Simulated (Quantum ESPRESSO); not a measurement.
# Angle-resolved view of the (110) face of bcc Rb (4-atom slab), part 4 of 5

Wanted: the bands by layer, the work function or ionisation potential, and valence spectra of the (110) face of bcc Rb (4-atom slab).

Quantum ESPRESSO 7.5; DFT, PBEsol, plane waves, ultrasoft GBRV pseudopotentials, scalar-relativistic.

So far, work function, upper face (eV): step 4 (planar potential and vacuum level) 2.28.

**6. Bands by layer**

The bands are solved at chosen points on the fixed potential, and their plane-wave coefficients give each state's share by layer.

File bands.in:

```
&control
  calculation = 'bands'
  prefix = 'pes'
  outdir = './tmp'
  pseudo_dir = './pp'
  verbosity = 'high'
/
&system
  ibrav = 0
  nat = 4
  ntyp = 1
  ecutwfc = 40.0
  ecutrho = 200.0
  occupations = 'smearing'
  nbnd = 36
  smearing = 'fd'
  degauss = 0.00367
/
&electrons
  conv_thr = 2.4e-08
  mixing_beta = 0.3
  electron_maxstep = 120
  mixing_mode = 'local-TF'
  diago_full_acc = .true.
/
ATOMIC_SPECIES
Rb 85.4678 rb_pbesol_v1.uspp.F.UPF
CELL_PARAMETERS angstrom
 4.854072150 0.000000000 0.000000000
 -6.472094580 4.576462910 0.000000000
 0.000000000 0.000000000 27.889998680
ATOMIC_POSITIONS crystal
Rb 0.000000000 0.000000000 0.713158850
Rb -0.000000200 0.500000000 0.571052950
Rb 0.000000000 0.000000000 0.428947070
Rb -0.000000200 0.500000000 0.286841160
K_POINTS crystal
40
 0.50000000 0.00000000 0.00000000 1
 0.45833333 0.00000000 0.00000000 1
 0.41666667 0.00000000 0.00000000 1
 0.37500000 0.00000000 0.00000000 1
 0.33333333 0.00000000 0.00000000 1
 0.29166667 0.00000000 0.00000000 1
 ! [... 32 more points ...]
 0.05000000 0.05000000 0.00000000 1
 0.02500000 0.02500000 0.00000000 1
```

Launch:

```sh
> OMP_NUM_THREADS=1 mpirun -n 4 pw.x -nk 4 -in bands.in > bands.out
```

The log of the run:

```text
[banner, memory and clock lines left out]
Program PWSCF v.7.5 starts

          URL

     Atomic positions and unit cell read from directory:
     ./tmp/pes.save/

     Message from routine setup:
     using ibrav=0 with symmetry is DISCOURAGED, use correct ibrav instead

     G-vector sticks info

     bravais-lattice index     =            0
     lattice parameter (alat)  =       9.1729  a.u.
     unit-cell volume          =    4181.0106 (a.u.)^3
     number of atoms/cell      =            4
     number of atomic types    =            1
     number of electrons       =        36.00
     number of Kohn-Sham states=           36
     kinetic-energy cutoff     =      40.0000  Ry
     charge density cutoff     =     200.0000  Ry
     Exchange-correlation= SLA  PW   PSX  PSC
                           (   1   4  10   8   0   0   0)

     celldm(1)=   9.172867  celldm(2)=   0.000000  celldm(3)=   0.000000
     celldm(4)=   0.000000  celldm(5)=   0.000000  celldm(6)=   0.000000

     crystal axes: (cart. coord. in units of alat)
               a(1) = (   1.000000   0.000000   0.000000 )
               a(2) = (  -1.333333   0.942809   0.000000 )
               a(3) = (   0.000000   0.000000   5.745691 )

     reciprocal axes: (cart. coord. in units 2 pi/alat)
               b(1) = (  1.000000  1.414213 -0.000000 )
               b(2) = (  0.000000  1.060660  0.000000 )
               b(3) = (  0.000000 -0.000000  0.174043 )

     PseudoPot. # 1 for Rb read from file:
     ./pp/rb_pbesol_v1.uspp.F.UPF
     Pseudo is Ultrasoft + core correction, Zval =  9.0
     Generated by new atomic code, or converted to UPF format
     Using radial grid of  881 points,  6 beta functions with:
                l(1) =   0
                l(2) =   0
                l(3) =   1
                l(4) =   1
                l(5) =   2
                l(6) =   2
     Q(r) pseudized with  8 coefficients,  rinner =    1.900   1.900   1.900
                                                       1.900   1.900

     atomic species   valence    mass     pseudopotential
     Rb                9.00    85.46780     Rb( 1.00)

      4 Sym. Ops., with inversion, found ( 2 have fractional translation)

                                    s                        frac. trans.

      isym =  1     identity

 cryst.   s( 1) = (     1          0          0      )
                  (     0          1          0      )
                  (     0          0          1      )

 cart.    s( 1) = (  1.0000000  0.0000000  0.0000000 )
                  (  0.0000000  1.0000000  0.0000000 )
                  (  0.0000000  0.0000000  1.0000000 )

      isym =  2     180 deg rotation - cart. axis [0,0,1]

 cryst.   s( 2) = (    -1          0          0      )
                  (     0         -1          0      )
                  (     0          0          1      )

 cart.    s( 2) = ( -1.0000000 -0.0000000  0.0000000 )
                  (  0.0000000 -1.0000000  0.0000000 )
                  (  0.0000000  0.0000000  1.0000000 )

      isym =  3     inversion

 cryst.   s( 3) = (    -1          0          0      )    f =(  0.0000002 )
                  (     0         -1          0      )       ( -0.5000000 )
                  (     0          0         -1      )       ( -0.0000000 )

 cart.    s( 3) = ( -1.0000000 -0.0000000  0.0000000 )    f =(  0.6666667 )
                  (  0.0000000 -1.0000000  0.0000000 )       ( -0.4714045 )
                  (  0.0000000  0.0000000 -1.0000000 )       ( -0.0000001 )

      isym =  4     inv. 180 deg rotation - cart. axis [0,0,1]

 cryst.   s( 4) = (     1          0          0      )    f =( -0.0000002 )
                  (     0          1          0      )       (  0.5000000 )
                  (     0          0         -1      )       ( -0.0000000 )

 cart.    s( 4) = (  1.0000000  0.0000000  0.0000000 )    f =( -0.6666667 )
                  (  0.0000000  1.0000000  0.0000000 )       (  0.4714045 )
                  (  0.0000000  0.0000000 -1.0000000 )       ( -0.0000001 )

   Cartesian axes

     site n.     atom                  positions (alat units)
         1        Rb     tau(   1) = (   0.0000000   0.0000000   4.0975904  )
         2        Rb     tau(   2) = (  -0.6666667   0.4714045   3.2810938  )
         3        Rb     tau(   3) = (   0.0000000   0.0000000   2.4645973  )
         4        Rb     tau(   4) = (  -0.6666667   0.4714045   1.6481007  )

   Crystallographic axes

     site n.     atom                  positions (cryst. coord.)
         1        Rb     tau(   1) = (  0.0000000  0.0000000  0.7131589  )
         2        Rb     tau(   2) = ( -0.0000002  0.5000000  0.5710530  )
         3        Rb     tau(   3) = (  0.0000000  0.0000000  0.4289471  )
         4        Rb     tau(   4) = ( -0.0000002  0.5000000  0.2868412  )

     number of k points=    40  Fermi-Dirac smearing, width (Ry)=  0.0037
                       cart. coord. in units 2pi/alat
        k(    1) = (   0.5000000   0.7071066   0.0000000), wk =   0.0500000
        k(    2) = (   0.4583333   0.6481811   0.0000000), wk =   0.0500000
        k(    3) = (   0.4166667   0.5892555   0.0000000), wk =   0.0500000
        k(    4) = (   0.3750000   0.5303300   0.0000000), wk =   0.0500000
        k(    5) = (   0.3333333   0.4714044   0.0000000), wk =   0.0500000
        k(    6) = (   0.2916667   0.4124789   0.0000000), wk =   0.0500000
        k(    7) = (   0.2500000   0.3535533   0.0000000), wk =   0.0500000
        k(    8) = (   0.2083333   0.2946278   0.0000000), wk =   0.0500000
        k(    9) = (   0.1666667   0.2357022   0.0000000), wk =   0.0500000
        k(   10) = (   0.1250000   0.1767767   0.0000000), wk =   0.0500000
        k(   11) = (   0.0833333   0.1178511   0.0000000), wk =   0.0500000
        k(   12) = (   0.0416667   0.0589256   0.0000000), wk =   0.0500000
        k(   13) = (   0.0000000   0.0000000   0.0000000), wk =   0.0500000
        k(   14) = (   0.0000000   0.0662913   0.0000000), wk =   0.0500000
        k(   15) = (   0.0000000   0.1325825   0.0000000), wk =   0.0500000
        k(   16) = (   0.0000000   0.1988738   0.0000000), wk =   0.0500000
[...]
cryst. coord.
[...]
k(   33) = (   0.2000000   0.2000000   0.0000000), wk =   0.0500000
        k(   34) = (   0.1750000   0.1750000   0.0000000), wk =   0.0500000
        k(   35) = (   0.1500000   0.1500000   0.0000000), wk =   0.0500000
        k(   36) = (   0.1250000   0.1250000   0.0000000), wk =   0.0500000
        k(   37) = (   0.1000000   0.1000000   0.0000000), wk =   0.0500000
        k(   38) = (   0.0750000   0.0750000   0.0000000), wk =   0.0500000
        k(   39) = (   0.0500000   0.0500000   0.0000000), wk =   0.0500000
        k(   40) = (   0.0250000   0.0250000   0.0000000), wk =   0.0500000

     Dense  grid:   199847 G-vectors     FFT dimensions: (  45,  72, 240)

     Smooth grid:   143007 G-vectors     FFT dimensions: (  40,  64, 216)

     Dynamical RAM for                 wfc:       9.81 MB

     Dynamical RAM for     wfc (w. buffer):       9.81 MB

     Dynamical RAM for           str. fact:       3.05 MB

     Dynamical RAM for           local pot:       0.00 MB

     Dynamical RAM for          nlocal pot:      19.62 MB

     Dynamical RAM for                qrad:       1.14 MB

     Dynamical RAM for          rho,v,vnew:      26.95 MB

     Dynamical RAM for           G-vectors:      12.53 MB

     Dynamical RAM for          h,s,v(r/c):       0.24 MB

     Dynamical RAM for          <psi|beta>:       0.04 MB

     Dynamical RAM for                 psi:      19.62 MB

     Dynamical RAM for                hpsi:      19.62 MB

     Dynamical RAM for                spsi:      19.62 MB

     Dynamical RAM for      wfcinit/wfcrot:      19.65 MB

     Dynamical RAM for           addusdens:     147.13 MB

     The potential is recalculated from file :
     ./tmp/pes.save/charge-density

     negative rho (up, down):  2.731E-01 0.000E+00
     Starting wfcs are   40 randomized atomic wfcs

     Band Structure Calculation
     Davidson diagonalization with overlap

     Computing kpt #:     1  of    10 on this pool

     Computing kpt #:     2  of    10 on this pool

     Computing kpt #:     3  of    10 on this pool

     Computing kpt #:     4  of    10 on this pool

     Computing kpt #:     5  of    10 on this pool

     Computing kpt #:     6  of    10 on this pool

     Computing kpt #:     7  of    10 on this pool

     Computing kpt #:     8  of    10 on this pool

     Computing kpt #:     9  of    10 on this pool

     Computing kpt #:    10  of    10 on this pool

     ethr =  6.67E-11,  avg # of iterations = 64.8

     End of band structure calculation

          k = 0.5000 0.7071 0.0000 ( 17886 PWs)   bands (ev):

   -28.7754 -28.7754 -28.5739 -28.5719 -12.9071 -12.9071 -12.8763 -12.8760
   -12.8648 -12.8647 -12.7222 -12.7068 -12.6891 -12.6744 -12.6685 -12.6361
     0.6109   0.9580   1.0841   1.1773   1.3652   1.3745   1.5134   2.0027
     2.0183   2.8560   2.9205   3.0980   3.1252   3.2269   3.4192   3.4445
     3.8017   3.9806   4.1065   4.1104

          k = 0.4583 0.6482 0.0000 ( 17856 PWs)   bands (ev):

   -28.7755 -28.7755 -28.5739 -28.5720 -12.9055 -12.9054 -12.8764 -12.8762
   -12.8653 -12.8653 -12.7204 -12.7053 -12.6896 -12.6771 -12.6660 -12.6366
     0.6558   1.0007   1.0973   1.1936   1.3882   1.3982   1.4816   2.0230
     2.0411   2.5626   2.6960   2.8934   3.2296   3.2301   3.4176   3.6388
     3.7842   3.8848   4.0987   4.2620

          k = 0.4167 0.5893 0.0000 ( 17872 PWs)   bands (ev):

   -28.7757 -28.7757 -28.5740 -28.5723 -12.9006 -12.9006 -12.8768 -12.8767
   -12.8667 -12.8666 -12.7152 -12.7009 -12.6909 -12.6814 -12.6619 -12.6382
     0.7876   1.1236   1.1373   1.2425   1.3392   1.4253   1.4560   2.0836
     2.1102   2.1906   2.2955   2.6676   2.9534   3.1052   3.4451   3.7439
     3.7623   4.0496   4.2708   4.3484

          k = 0.3750 0.5303 0.0000 ( 17872 PWs)   bands (ev):

   -28.7759 -28.7759 -28.5741 -28.5728 -12.8930 -12.8930 -12.8776 -12.8775
   -12.8681 -12.8679 -12.7070 -12.6939 -12.6922 -12.6853 -12.6576 -12.6408
     0.9955   1.0314   1.2058   1.2690   1.3039   1.3236   1.5652   1.8843
     2.0303   2.1828   2.2281   2.4858   2.5661   2.9727   3.4617   3.7084
     3.9107   4.2477   4.2961   4.3065

          k = 0.3333 0.4714 0.0000 ( 17836 PWs)   bands (ev):

[...]
3.8960   4.1181   4.1581   4.3543

          k = 0.2917 0.4125 0.0000 ( 17821 PWs)   bands (ev):

[...]
3.7361   3.7605   4.3572   4.3836

          k = 0.2500 0.3536 0.0000 ( 17811 PWs)   bands (ev):

[...]
3.6115   3.8847   4.1716   4.2678

          k = 0.2083 0.2946 0.0000 ( 17811 PWs)   bands (ev):

[...]
3.7276   4.0798   4.0800   4.2853

          k = 0.1667 0.2357 0.0000 ( 17843 PWs)   bands (ev):

[...]
3.8802   4.2516   4.3002   4.3302

          k = 0.1250 0.1768 0.0000 ( 17859 PWs)   bands (ev):

[...]
4.1329   4.2659   4.4019   4.5952

          k = 0.0833 0.1179 0.0000 ( 17855 PWs)   bands (ev):

[...]
4.3720   4.4717   4.5344   4.7353

          k = 0.0417 0.0589 0.0000 ( 17833 PWs)   bands (ev):

[...]
4.3833   4.6211   4.6267   4.6954

          k = 0.0000 0.0000 0.0000 ( 17831 PWs)   bands (ev):

[...]
4.4320   4.5182   4.6113   4.6981

          k = 0.0000 0.0663 0.0000 ( 17847 PWs)   bands (ev):

[...]
4.3803   4.5248   4.5313   4.5793

          k = 0.0000 0.1326 0.0000 ( 17863 PWs)   bands (ev):

[...]
4.3579   4.4313   4.4948   4.4951

          k = 0.0000 0.1989 0.0000 ( 17866 PWs)   bands (ev):

[...]
4.4197   4.4414   4.5184   4.5335

[...]
k = 0.2000 0.4950 0.0000 ( 17867 PWs)   bands (ev):

[...]
3.8149   3.9866   4.1038   4.4093

          k = 0.1750 0.4331 0.0000 ( 17844 PWs)   bands (ev):

[...]
3.8025   3.9415   4.3103   4.3592

          k = 0.1500 0.3712 0.0000 ( 17839 PWs)   bands (ev):

[...]
3.8365   4.0806   4.2640   4.3346

          k = 0.1250 0.3094 0.0000 ( 17826 PWs)   bands (ev):

[...]
3.9265   4.1346   4.3133   4.4134

          k = 0.1000 0.2475 0.0000 ( 17831 PWs)   bands (ev):

[...]
4.1196   4.2612   4.3477   4.5285

          k = 0.0750 0.1856 0.0000 ( 17854 PWs)   bands (ev):

[...]
4.2898   4.3706   4.4110   4.6624

          k = 0.0500 0.1237 0.0000 ( 17865 PWs)   bands (ev):

   -28.7795 -28.7795 -28.5781 -28.5759 -12.8913 -12.8909 -12.8331 -12.8330
   -12.8198 -12.8198 -12.6938 -12.6588 -12.6394 -12.6373 -12.6276 -12.6265
    -1.5034  -1.1613  -0.5960   0.0966   1.0318   1.4585   2.0148   2.6344
     2.7132   2.7363   2.8135   3.1418   3.5605   3.5695   3.6452   4.0711
     4.3702   4.5463   4.5656   4.6890

          k = 0.0250 0.0619 0.0000 ( 17852 PWs)   bands (ev):

   -28.7798 -28.7797 -28.5784 -28.5760 -12.8925 -12.8919 -12.8280 -12.8280
   -12.8164 -12.8164 -12.6953 -12.6524 -12.6410 -12.6329 -12.6237 -12.6234
    -1.6102  -1.2651  -0.6973  -0.0048   0.9812   1.3876   1.9592   2.6682
     2.7120   2.8264   2.9976   3.3288   3.5956   3.6671   3.7279   4.0765
     4.3858   4.5966   4.6098   4.6741

     XML data file, pseudopotentials, collected wavefunctions

                                        0.00s GPU  (     590 calls)
```

Elapsed: 2.3 min, on 4 MPI ranks of Intel Xeon 6975P-C (Granite Rapids), shared host.

A(k,E), total over k along the path and E. Zero: Fermi level.

Ten even steps from '_' (0.0 eV⁻¹) to '@' (7.4 eV⁻¹), each cell a mean:
```
##**++##**++**####==--::..::++##%%%%==++##++++**####**----..
@@++--++##++==++++****======++##@@@@##====****==++++++##++==
==++++**++####++****++**++++****==--**++******##++++##++**++
==##%%####++::::::==++++++++==++####++##****++--::::--++++++
**##%%%%==::::::::::++**++++**++--==##****++--::::::::==++++
##%%##--::::::::::::::========::::::--**++::::::::::::::====
::..::::..::______..::--##++::::::::--==--::::..____..::::**
______::::..::::::..::--::----::::--::..::::....::::..::::::
________--::::..::::::..____..::::..______::::::..::::::::__
__________--::::::--..______________________::::::::::::____
____________::--::..__________________________::--::::______
____________________________________________________________
____________________________________________________________
____________________________________________________________
____________________________________________________________
____________________________________________________________
____________________________________________________________
____________________________________________________________
____________________________________________________________
____________________________________________________________
____________________________________________________________
____________________________________________________________
```
Columns: k along the path (Å⁻¹) from 0 to 4.22 (not evenly spaced); rows upwards: E (eV) from -7.7 to 3.60.

A(k,E), top over k along the path and E. Zero: Fermi level.

Values in eV⁻¹, 12 rows by 16 columns, each cell a mean:
```
1.44 1.02 1.17 0.96 1.02 0.82 0.59 0.81 1.48 1.55 1.04 1.03 0.92 1.07 0.87 0.64
1.29 1.57 1.21 0.83 0.76 1.12 1.07 1.12 1.16 1.05 1.34 1.21 0.95 0.66 1.08 1.09
1.41 1.50 0.84 0.55 0.54 0.82 1.25 1.22 0.77 1.02 1.32 0.96 0.57 0.53 0.68 1.18
0.46 0.50 0.43 0.31 0.31 0.42 0.88 0.71 0.52 0.56 0.76 0.49 0.32 0.30 0.36 0.76
0.04 0.08 0.50 0.45 0.45 0.53 0.17 0.27 0.45 0.30 0.08 0.47 0.46 0.46 0.52 0.28
0.01 0.02 0.13 0.47 0.48 0.16 0.02 0.02 0.03 0.02 0.02 0.08 0.42 0.49 0.27 0.03
0.01 0.01 0.01 0.03 0.04 0.01 0.01 0.01 0.01 0.01 0.01 0.01 0.03 0.04 0.02 0.01
0.01 0.01 0.01 0.01 0.01 0.01 0.01 0.01 0.01 0.01 0.01 0.01 0.01 0.01 0.01 0.01
0.00 0.00 0.00 0.01 0.01 0.00 0.00 0.00 0.00 0.00 0.00 0.00 0.00 0.01 0.00 0.00
0.00 0.00 0.00 0.00 0.00 0.00 0.00 0.00 0.00 0.00 0.00 0.00 0.00 0.00 0.00 0.00
0.00 0.00 0.00 0.00 0.00 0.00 0.00 0.00 0.00 0.00 0.00 0.00 0.00 0.00 0.00 0.00
0.00 0.00 0.00 0.00 0.00 0.00 0.00 0.00 0.00 0.00 0.00 0.00 0.00 0.00 0.00 0.00
```
Columns: k along the path (Å⁻¹) from 0 to 4.22 (not evenly spaced); rows upwards: E (eV) from -7.7 to 3.60.

A(k,E), middle over k along the path and E. Zero: Fermi level.

Values in eV⁻¹, 12 rows by 16 columns, each cell a mean:
```
1.13 0.69 0.74 0.90 0.96 0.53 0.17 0.34 1.08 1.02 0.69 0.72 0.82 1.01 0.67 0.22
0.70 0.63 1.04 0.75 0.69 0.92 0.91 0.96 1.05 0.92 0.86 0.98 0.85 0.61 0.92 0.89
1.37 1.57 0.73 0.30 0.30 0.65 0.83 0.84 0.64 0.84 1.04 0.81 0.34 0.28 0.49 0.85
0.58 0.56 0.33 0.21 0.20 0.32 0.84 0.67 0.44 0.47 0.82 0.39 0.22 0.19 0.25 0.71
0.04 0.10 0.42 0.39 0.39 0.43 0.23 0.35 0.44 0.36 0.11 0.43 0.38 0.41 0.40 0.32
0.01 0.02 0.18 0.42 0.42 0.22 0.02 0.02 0.03 0.02 0.02 0.12 0.41 0.43 0.33 0.03
0.01 0.01 0.01 0.05 0.05 0.02 0.01 0.01 0.01 0.01 0.01 0.01 0.04 0.06 0.02 0.01
0.00 0.00 0.01 0.01 0.01 0.01 0.00 0.01 0.01 0.01 0.01 0.01 0.01 0.01 0.01 0.01
0.00 0.00 0.00 0.00 0.00 0.00 0.00 0.00 0.00 0.00 0.00 0.00 0.00 0.00 0.00 0.00
0.00 0.00 0.00 0.00 0.00 0.00 0.00 0.00 0.00 0.00 0.00 0.00 0.00 0.00 0.00 0.00
0.00 0.00 0.00 0.00 0.00 0.00 0.00 0.00 0.00 0.00 0.00 0.00 0.00 0.00 0.00 0.00
0.00 0.00 0.00 0.00 0.00 0.00 0.00 0.00 0.00 0.00 0.00 0.00 0.00 0.00 0.00 0.00
```
Columns: k along the path (Å⁻¹) from 0 to 4.22 (not evenly spaced); rows upwards: E (eV) from -7.7 to 3.60.

(Continued in part 5 of 5.)

[Logs are printed without paths, hosts, clocks, repeated set-up lines and the standing remarks that a program may print on its own settings, such as how far it seeks lower states.]

[Hosts, paths, dates, database ids (printed as entryN), source tags and the programs' standing remarks are cut or masked in the printed files.]

[Maps of the electrostatic potential energy from the unnamed code leave out the sawtooth potential of an applied field or a dipole correction, so their vacuum need not be flat; work functions include it.]
